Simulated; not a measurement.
# AlRh (Pm-3m): heat capacity C_V against temperature, fitted and tested on a withheld row

System: AlRh (Pm-3m), 1 Al and 1 Rh in the cell. Cell as run: a = 2.972, b = 2.972, c = 2.972 Å, angles 90.0, 90.0, 90.0°, 2 atoms. From the study “AlRh (Pm-3m): phonons and vibrational spectra”.

Method: DFT PBEsol, scalar-relativistic, plane waves, PAW; PAW set soft_1. Settings shared by all rows: cutoff 420 eV, 16×16×16 k-mesh, 4×4×4 q-mesh, Methfessel-Paxton occupations, smearing width 0.2 eV, PAW set soft 1. These are harmonic frequencies at zero temperature: anharmonic shifts, linewidths and thermal expansion are left out.

Harmonic thermodynamic functions per atom, from the density of states. Interpolated from a 4×4×4 q mesh.

The table, with one value held back:

```csv
temperature (K),heat capacity C_V (J/mol-atom/K)
0,0.00
50,3.23
100,11.11
200,19.43
300,22.20
400,23.33
500,23.89
600,24.20
700,?
800,24.52
900,24.61
1000,24.67
```

**Question.** Choose a law, fit it, and give the withheld heat capacity C_V (temperature = 700 K).

**Law.** At high temperature the harmonic heat capacity approaches 3R as C_V = 3R (1 − Θ²/20T² + b/T⁴), a parabola in 1/T², with Θ the second-moment Debye temperature. Only rows above 0.85 × 3R are used. In symbols, C_V = c0 + c1 w + c2 w², w = 10⁴/T², with heat capacity C_V in J/mol-atom/K.

**Fit.** Least squares on 7 rows gives c0 = 24.9401, c1 = -27.1913 and c2 = 22.7867.

```csv
temperature (K),w,computed,fit,computed − fit
300,0.11111,22.20,22.200,0.000
400,0.0625,23.33,23.330,0.000
500,0.04,23.89,23.889,0.001
600,0.027778,24.20,24.202,-0.002
800,0.015625,24.52,24.521,-0.001
900,0.012346,24.61,24.608,0.002
1000,0.01,24.67,24.670,0.000
```

The intercept, 24.94, stands against 3R = 24.94 J/(mol K). From the linear term, Θ = √(−20 × 10⁴ c1 / c0) = 467 K.

**Prediction.** At temperature = 700 K, w = 0.020408, so the law predicts 24.395 J/mol-atom/K. The computed value is 24.40 J/mol-atom/K, within one unit of its last digit of the prediction. The row lies between fitted rows, so this is an interpolation. The miss is of the size of the rounding of the printed values.

Run time: 4.4 min on 4 threads of Arm Neoverse V1, shared host (DFPT phonons, PBEsol, AlRh, 2 atoms, k-mesh 16×16×16, cutoff 420 eV, q-mesh 4×4×4).

[Logs are printed without paths, hosts, clocks, repeated set-up lines and the standing remarks that a program may print on its own settings, such as how far it seeks lower states.]

[Hosts, paths, dates, database ids (printed as entryN), source tags and the programs' standing remarks are cut or masked in the printed files.]
